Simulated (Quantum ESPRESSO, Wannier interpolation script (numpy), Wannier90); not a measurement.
# FePt: anomalous Hall and Nernst conductivities from Wannier functions, part 3 of 3

Aim: the intrinsic anomalous Hall and Nernst conductivities of FePt, and how far they are converged.

Quantum ESPRESSO and Wannier90; PBE, plane waves, spinors with spin–orbit coupling; Wannier interpolation.

So far. Step 2 (The state with spin–orbit coupling): The run ends ferromagnetic, in the typed pattern.

## 9. Berry-phase sums

Level of this step: Wannier interpolation of PBE plane-wave DFT on spinors with spin-orbit coupling, PseudoDojo norm-conserving fully relativistic potentials; rigid bands, intrinsic parts; majority spin along the axis (Wannier interpolation script (numpy)).

The Berry curvature peaks sharply where spin–orbit coupling splits states near the Fermi energy, so the sum is repeated on finer meshes, and a temperature smooths the occupation step.

A script takes Wannier90's subspace and gauge as they are, with no iterations of its own, and reads the exact spin matrices. Pairs of states closer than 0.02 eV are damped in the spin and orbital sums (the key broadening serves the optics alone). Meshes are rounded to multiples of the Wannier mesh, and the results are averaged over the point group, which imposes its zeros and equalities. Vectors are given as (σ_yz, σ_zx, σ_xy). The axis is that of the majority spin, which the programs print as a positive magnetization (up less down electrons); the magnetic moment of electrons points against their spin, so papers that count along it give the other sign.

Contents of berry.in:

```
seed = w
model = wannier90
reduce_mesh = true
fermi_energy = 20.68950
temperature = 300
threads = 4
electrons = 18
moments = -0.000 0.000 3.030  0.000 0.000 0.396
meshes = 35 35 28  75 75 60  110 110 88
outer_window = 10.87 65.37
frozen_window = 10.87 23.69
broadening = 0.05
plane = -0.5 -0.0 -0.5  1 0 0  0 0 1
plane_points = 61
node_window = 0.2
node_mesh = 14
```

Run with:

```sh
python berry.py berry.in
```

The log of the run:

```text
Wannier interpolation of Berry-phase quantities

 bands 74, functions 36, k-points 100 (5 5 4), neighbours 6
 states in the outer window: 66 to 72; frozen: 20 to 24
 subspace: Omega_I = 24.1570 A^2 [...]; least singular value of the projections 1.56e-01; [...]; share on the trial orbitals 0.9885
 total spread 42.8497 A^2
   n      centre (A)                     spread (A^2)
   1    0.0000    0.0000    0.0000     1.5739
   2    0.0000    0.0000    0.0000     1.6370
   3    0.0000    0.0000    0.0000     1.6276
   4    0.0000    0.0000    0.0000     1.7115
   5    0.0000    0.0000    0.0000     1.5980
   6    0.0000    0.0000    0.0000     1.6614
[...]
sums are averaged over 16 operations of the point group (8 with time reversal)
 Fermi level of the model for 18 electrons at 300 K: 20.7544 eV (+65 meV from the typed one)
 model ready after 17 s

 anomalous Hall conductivity at the Fermi level (S/cm)
   mesh            T = 0: yz          zx          xy    |  T: yz          zx          xy       seconds   points summed
   35   35   28          0.0         0.0      -847.5  |         0.0         0.0      -818.4      24.7     34300
   75   75   60          0.0         0.0      -801.8  |         0.0         0.0      -818.6      21.8     28800
  110  110   88          0.0         0.0      -816.7  |         0.0         0.0      -825.2      81.0     93600
 mesh 35 35 28: spin Hall z:xy x:yz y:zx     352.0     871.6     295.0; orbital    1465.6     954.6    1003.4; Nernst   0.000   0.000  -0.542
 mesh 75 75 60: spin Hall z:xy x:yz y:zx     348.0     923.7     286.4; orbital    1444.7     989.6    1008.2; Nernst   0.000   0.000  -0.291
 mesh 110 110 88: spin Hall z:xy x:yz y:zx     343.4     938.5     287.6; orbital    1446.2     998.5    1010.3; Nernst   0.000   0.000  -0.547
 largest part removed by the averaging on the shifted mesh 35 35 28 (noise of model and mesh): ahc 2, shc 111, ohc 56

 at the Fermi level, T = 300 K: states below 18.000, density of states 1.340 /eV a cell
 anomalous Nernst conductivity yz zx xy (A/(m K)):     0.000     0.000    -0.547
 plasma energies xx yy zz (eV):    6.473    6.473    5.538
 spin moment of the model (muB):    0.000    0.000    3.330
 orbital moment about the atoms (muB):   0.0000   0.0000   0.1467
 spin Hall conductivity ((hbar/e) S/cm); rows current, columns field
   x         0.0        0.0        0.0
             0.0        0.0      938.5
             0.0     -287.6        0.0
   y         0.0        0.0     -938.5
             0.0        0.0        0.0
           287.6        0.0        0.0
   z         0.0      343.4        0.0
          -343.4        0.0        0.0
             0.0        0.0        0.0
 orbital (atom-centred) Hall conductivity ((hbar/e) S/cm); rows current, columns field
   x         0.0        0.0        0.0
             0.0        0.0      998.5
             0.0    -1010.3        0.0
   y         0.0        0.0     -998.5
             0.0        0.0        0.0
          1010.3        0.0        0.0
   z         0.0     1446.2        0.0
         -1446.2        0.0        0.0
             0.0        0.0        0.0
[...]
curvature map on 61 x 61 points: largest |Omega| x y z (A^2)      264.4        0.0      384.6

 touching points of neighbouring bands within 0.2 eV: 9 found (3 s; the search isn't exhaustive)
    k (fractional)              lower band  E-EF (eV)  Chern number
  -0.2568  -0.2568  -0.1262       18       0.168 line or unresolved
   0.2568   0.2568   0.1262       18       0.168 line or unresolved
   0.2568   0.2568  -0.1262       18       0.168 line or unresolved
  -0.2568   0.2568   0.1262       18       0.168 line or unresolved
   0.2568  -0.2568   0.1262       18       0.168 line or unresolved
  -0.2568   0.2568  -0.1262       18       0.168 line or unresolved
   0.2568  -0.2568  -0.1262       18       0.168 line or unresolved
  -0.2568  -0.2568   0.1262       18       0.168 line or unresolved
   0.0000   0.0000  -0.2042       19       0.077       +1

 done after 152 s
```

Wall time 2.5 min (4 threads of Intel Xeon Platinum 8488C (Sapphire Rapids), shared host); peak memory 0.46 GiB; 9.6 min of CPU time.

Counting electrons on the dense mesh moves the Fermi energy by +65 meV from the typed one; the mesh and smearing of the self-consistent run and the miss of the model all enter. All sums of the script use the moved value.

The model follows the run's bands within 1.5 eV of the Fermi energy to 18 meV r.m.s. and 131 meV at worst, inside the 50 and 400 meV that were set as limits.

On the meshes from coarse to fine the Hall conductivity along the spin axis at 300 K reads -818, -819 and -825 S/cm. The last step changes it by under 1 %, so at the Fermi energy the sum has settled for this model.

On the meshes from coarse to fine the spin Hall component z:xy at 300 K reads 352, 348 and 343 (hbar/e) S/cm. The last step changes it by about 1 %, so at the Fermi energy the sum has settled for this model.

T = 300 K, mesh [110, 110, 88]. Anomalous Hall conductivity, xy against shift of the Fermi energy, zero at the neutral filling:

shift of the Fermi energy (eV), anomalous Hall conductivity, xy (S/cm) and a bar from the least value:
```
    -1.50      -1232 ########
    -1.40      -1398 #######
    -1.35      -1531 ######
    -1.25      -1629 #####
    -1.20      -1445 #######
    -1.10      -1394 #######
    -1.00      -1581 #####
    -0.95      -1495 ######
    -0.85      -1807 ###
    -0.75      -2135 
    -0.70      -2065 #
    -0.60      -2157 
    -0.55      -1985 ##
    -0.45      -1419 #######
    -0.35      -1186 #########
    -0.30      -1140 #########
    -0.20      -1044 ##########
    -0.10       -923 ###########
    -0.05       -867 ############
     0.00       -825 ############
     0.05       -792 ############
     0.10       -760 #############
     0.20       -668 ##############
     0.30       -560 ###############
     0.35       -480 ###############
     0.45        -87 ###################
     0.55        258 ######################
     0.60        102 #####################
     0.70        -99 ###################
     0.75        -52 ###################
     0.85       -211 ##################
     0.95        -48 ###################
     1.00        266 ######################
     1.10        798 ###########################
     1.20       1108 ##############################
     1.25       1122 ##############################
     1.35       1121 ##############################
     1.40       1086 ##############################
     1.50        824 ###########################
```

T = 300 K, mesh [110, 110, 88]. Table of spin Hall conductivity, z:xy by shift of the Fermi energy, zero at the neutral filling:

```csv
shift of the Fermi energy (eV),"spin Hall conductivity, z:xy ((hbar/e) S/cm)"
-1.50,485
-1.40,868
-1.35,972
-1.25,876
-1.20,739
-1.10,560
-1.00,516
-0.95,460
-0.85,406
-0.75,593
-0.70,760
-0.60,892
-0.55,906
-0.45,800
-0.35,571
-0.30,509
-0.20,429
-0.10,374
-0.05,355
0.00,343
0.05,335
0.10,329
0.20,325
0.30,331
0.35,337
0.45,357
0.55,430
0.60,416
0.70,414
0.75,439
0.85,433
0.95,574
1.00,625
1.10,621
1.20,642
1.25,661
1.35,689
1.40,685
1.50,691
```

Sign(Ω) log10(1 + |Ω|/Å²), Ω along z of the filled states over k along [1.0, 0.0, 0.0] and k along [0.0, 0.0, 1.0].

Ten even steps from '_' (-1.39) to '@' (1.29), each cell a mean:
```
##****++++++++++++++++++====----====++++++++++++++++++****##
@@%%######**++++++++++++====----====++++++++++++**######%%@@
@@%%##**********++========--------========++**********##%%@@
%%##******************====--------====******************##%%
####****++++++++++******==--------==******++++++++++****####
******++++++++++++++++++++--====--++++++++++++++++++++******
****++++++++++==========--..____..--==========++++++++++****
**++++++++++==============::....::==============++++++++++**
++++++++++================--....--================++++++++++
**++++++==================--::::--==================++++++**
**++++====================--::::--====================++++**
**++++====================--::::--====================++++**
**++++++==================--::::--==================++++++**
++++++++++================--....--================++++++++++
**++++++++++==============::....::==============++++++++++**
****++++++++++==========--..____..--==========++++++++++****
******++++++++++++++++++++--====--++++++++++++++++++++******
####****++++++++++******==--------==******++++++++++****####
%%##******************====--------====******************##%%
@@%%##**********++========--------========++**********##%%@@
@@%%######**++++++++++++====----====++++++++++++**######%%@@
##****++++++++++++++++++====----====++++++++++++++++++****##
```
Columns: k along [1.0, 0.0, 0.0] from -0.5 to 0.5; rows upwards: k along [0.0, 0.0, 1.0] from -0.5 to 0.5.

Touching points found near the Fermi energy:

```csv
k1,k2,k3,lower band of the model,E - EF (eV),Chern number (0: line or unresolved)
-0.2568,-0.2568,-0.1262,18,0.168,0
0.2568,0.2568,0.1262,18,0.168,0
0.2568,0.2568,-0.1262,18,0.168,0
-0.2568,0.2568,0.1262,18,0.168,0
0.2568,-0.2568,0.1262,18,0.168,0
-0.2568,0.2568,-0.1262,18,0.168,0
0.2568,-0.2568,-0.1262,18,0.168,0
-0.2568,-0.2568,0.1262,18,0.168,0
0,0,-0.2042,19,0.077,1
```

Lorentzian half width 0.05 eV; sound only where both levels lie in the frozen window. Table of interband conductivity by photon energy:

```csv
photon energy (eV),Re xx = Re yy (S/cm),Re zz (S/cm),Re xy (S/cm),Im xy (S/cm)
0.000,1047,1454,-762,0
0.500,1614,2393,-501,-171
1.000,4560,3448,-416,-263
1.500,6805,5228,-500,-533
2.000,8245,6983,-518,-503
2.500,7253,6568,-29,-871
3.000,6297,6752,525,-273
3.500,5417,6326,114,182
4.000,4882,5478,-251,-135
4.500,4551,5152,-42,-411
5.000,4561,4628,25,-247
5.500,4148,4127,113,-241
6.000,4022,4060,142,-270
```

## 10. Spin Hall conductivity by postw90

postw90 gives one component by its own formula, as a check of size and sign.

Contents of w.win:

```
(the same file with)
berry = true
berry_task = shc
shc_method = qiao
berry_kmesh = 20 20 16
shc_alpha = 3
shc_beta = 1
shc_gamma = 2
kubo_adpt_smr = false
kubo_smr_fixed_en_width = 0.1
fermi_energy_min = 19.6895
fermi_energy_max = 21.6895
fermi_energy_step = 0.1
```

Run with:

```sh
OMP_NUM_THREADS=1 mpirun -n 4 postw90.x w > shc.out
```

The log of the run:

```text
[excerpt: banners, tables of k-points and intermediate centres left out]
                                    SYSTEM
                                    ------
                              Lattice Vectors (Ang)
                    a_1     2.723500   0.000000   0.000000
                    a_2     0.000000   2.723500   0.000000
                    a_3     0.000000   0.000000   3.720000
                   Unit Cell Volume:      27.59292  (Ang^3)
                        Reciprocal-Space Vectors (Ang^-1)
                    b_1     2.307026   0.000000   0.000000
                    b_2     0.000000   2.307026   0.000000
                    b_3     0.000000   0.000000   1.689028
 *----------------------------------------------------------------------------*
 |   Site       Fractional Coordinate          Cartesian Coordinate (Ang)     |
 +----------------------------------------------------------------------------+
 | fe   1   0.00000   0.00000   0.00000   |    0.00000   0.00000   0.00000    |
 | pt   1   0.50000   0.50000   0.50000   |    1.36175   1.36175   1.86000    |
 *----------------------------------------------------------------------------*
 *-------------------------------- POSTW90 -----------------------------------*
 |  Number of Wannier Functions               :                36             |
 |  Number of electrons per state             :                 1             |
 |  Scissor shift applied to conduction bands :             0.000             |
 |  Number of valence bands                   :       not defined             |
 |  Fermi energy     :      21 steps from   19.689 to   21.689 eV             |
 |  Output verbosity (1=low, 5=high)          :                 1             |
 |  Timing Level (1=low, 5=high)              :                 1             |
[... cut ...]
 +----------------------------------------------------------------------------+
 | Completeness relation is fully satisfied [Eq. (B1), PRB 56, 12847 (1997)]  |
 +----------------------------------------------------------------------------+
 |                  b_k Vectors (Ang^-1) and Weights (Ang^2)                  |
 |                  ----------------------------------------                  |
 |            No.         b_k(x)      b_k(y)      b_k(z)        w_b           |
 |            ---        --------------------------------     --------        |
 +----------------------------------------------------------------------------+
 |                           b_k Directions (Ang^-1)                          |
 |                           -----------------------                          |
 |            No.           x           y           z                         |
 |            ---        --------------------------------                     |
 +----------------------------------------------------------------------------+
 Reading restart information from file w.chk :
 written on   at 21:48:45 ... done
 Reading overlaps from w.mmn in get_AA_R
 Reading spin matrices from w.spn in get_SS_R : Created
 Reading spin matrices from w.spn in get_SHC_R : Created
 Reading overlaps from w.mmn in get_SHC_R
 Properties calculated in module  b e r r y
   * Spin Hall Conductivity
     Qiao's SHC (Phys.Rev.B 98.214402)
     Fermi energy scan
 Calculation started
   k-points       wall      diff
 Interpolation grid: 20 20 16
 Using fixed smearing
       fixed smearing width    0.100 eV
 Output data files related to Spin Hall conductivity:
   * w-shc-fermiscan.dat
 All done: postw90 exiting
```

The component asked for, y:zx, has its spin off the axis of the moments.

T = 0 K, mesh [20, 20, 16]. Table of spin Hall conductivity, y:zx by shift of the Fermi energy, zero at the Fermi energy typed for the model:

| shift of the Fermi energy (eV) | spin Hall conductivity, y:zx ((hbar/e) S/cm) |
| --- | --- |
| -1.000 | 1068 |
| -0.900 | 478 |
| -0.800 | 323 |
| -0.700 | 324 |
| -0.600 | 335 |
| -0.500 | 276 |
| -0.400 | 361 |
| -0.300 | 218 |
| -0.200 | 129 |
| -0.100 | 196 |
| 0.000 | 192 |
| 0.100 | 198 |
| 0.200 | 254 |
| 0.300 | 204 |
| 0.400 | 373 |
| 0.500 | 413 |
| 0.600 | 412 |
| 0.700 | 757 |
| 0.800 | 724 |
| 0.900 | 826 |
| 1.000 | 800 |

The scan is centred on the Fermi energy typed for the model. At zero temperature and on this coarse mesh it is a rough check: at zero shift it gives 192, and the dense sum at 300 K gave 288 for this component, at a Fermi energy moved by +65 meV. The two also damp close pairs of states differently (0.1 and 0.02 eV), which matters where spin–orbit splittings are that small.

## 11. A check by hand

The volume an atom is 13.80 Å³, and its cube root, d = 2.40 Å, serves as a length scale. One conductance quantum over that length gives (e²/h)/d = 3.874×10⁻⁵ S / 2.40×10⁻⁸ cm = 1614 S/cm. The computed -825 S/cm is -0.51 of that. For a sample with a resistivity of 50 μΩ cm (σ = 2×10⁴ S/cm, a value assumed for the example) the Hall angle would be -825/20000 = -4.1 %.

## 12. What came out

```yaml
state: ferromagnetic
anomalous_hall_conductivity_at_300_k_yz_zx_xy: 0, 0, -825 S/cm
anomalous_nernst_conductivity_at_300_k: 0, 0, -0.55 A/(m K), in doubt
spin_hall_conductivity_z_xy_spin_current_field_at_300_k: 343 (hbar/e) S/cm
wannier_functions: 36, miss along the path 18 meV r.m.s. near the Fermi energy
```

**Reading.** At 300 K the intrinsic Hall conductivity along the spin axis is -825 S/cm. The spin Hall conductivity z:xy is 343 (hbar/e) S/cm. Within ±1.0 eV this spin Hall component is largest in size, about 906, with the Fermi energy shifted by -0.55 eV; away from zero shift the mesh wasn't checked. In doubt: the Nernst value (not converged in the mesh; not checked against a second model). A shift of the Fermi energy by ±0.1 eV moves the largest component between -923 and -760 S/cm. The curvature is concentrated in small spots (up to 385 Å² on the map), which is why the sums need dense meshes. The search found 1 touching points with a Chern number within 0.2 eV of the Fermi energy; their charges sum to +1, so the list is not whole. In the results only the spin Hall component with the spin along the moments is given; where spin–orbit splittings are small, it also hangs on the damping of close pairs (0.02 eV here). Only the intrinsic part is computed; wherever there are carriers, scattering adds side-jump and skew parts of either sign. The typed magnetic state was kept.

Computed beside measured (sizes):

```csv
run,computed (S/cm),measured,ratio
PBE,825,1267,0.65
```

Verdict: The last run gives 0.65 of the measured value, the right size but not more. The cited paper computes 818 S/cm itself, close to the value here, so the miss is not peculiar to this run. The measured part still holds the side jump, and samples differ; the intrinsic part is sensitive to where the functional puts states near the Fermi energy.

[Logs and program files are shortened in this print: banners, set-up blocks, solver, clock and traceback lines can be left out without a mark of their own.]

[Logs are printed without paths, hosts, clocks, repeated set-up lines and the standing remarks that a program may print on its own settings, such as how far it seeks lower states.]

[Hosts, paths, dates, database ids (printed as entryN), source tags and the programs' standing remarks are cut or masked in the printed files.]

[Where a cell is said to come from a database of computed structures, the database is the Materials Project.]

[Lattice constants of own cells that a recipe calls measured were typed without a cited source.]

[This study's Quantum ESPRESSO runs used version 7.5.]
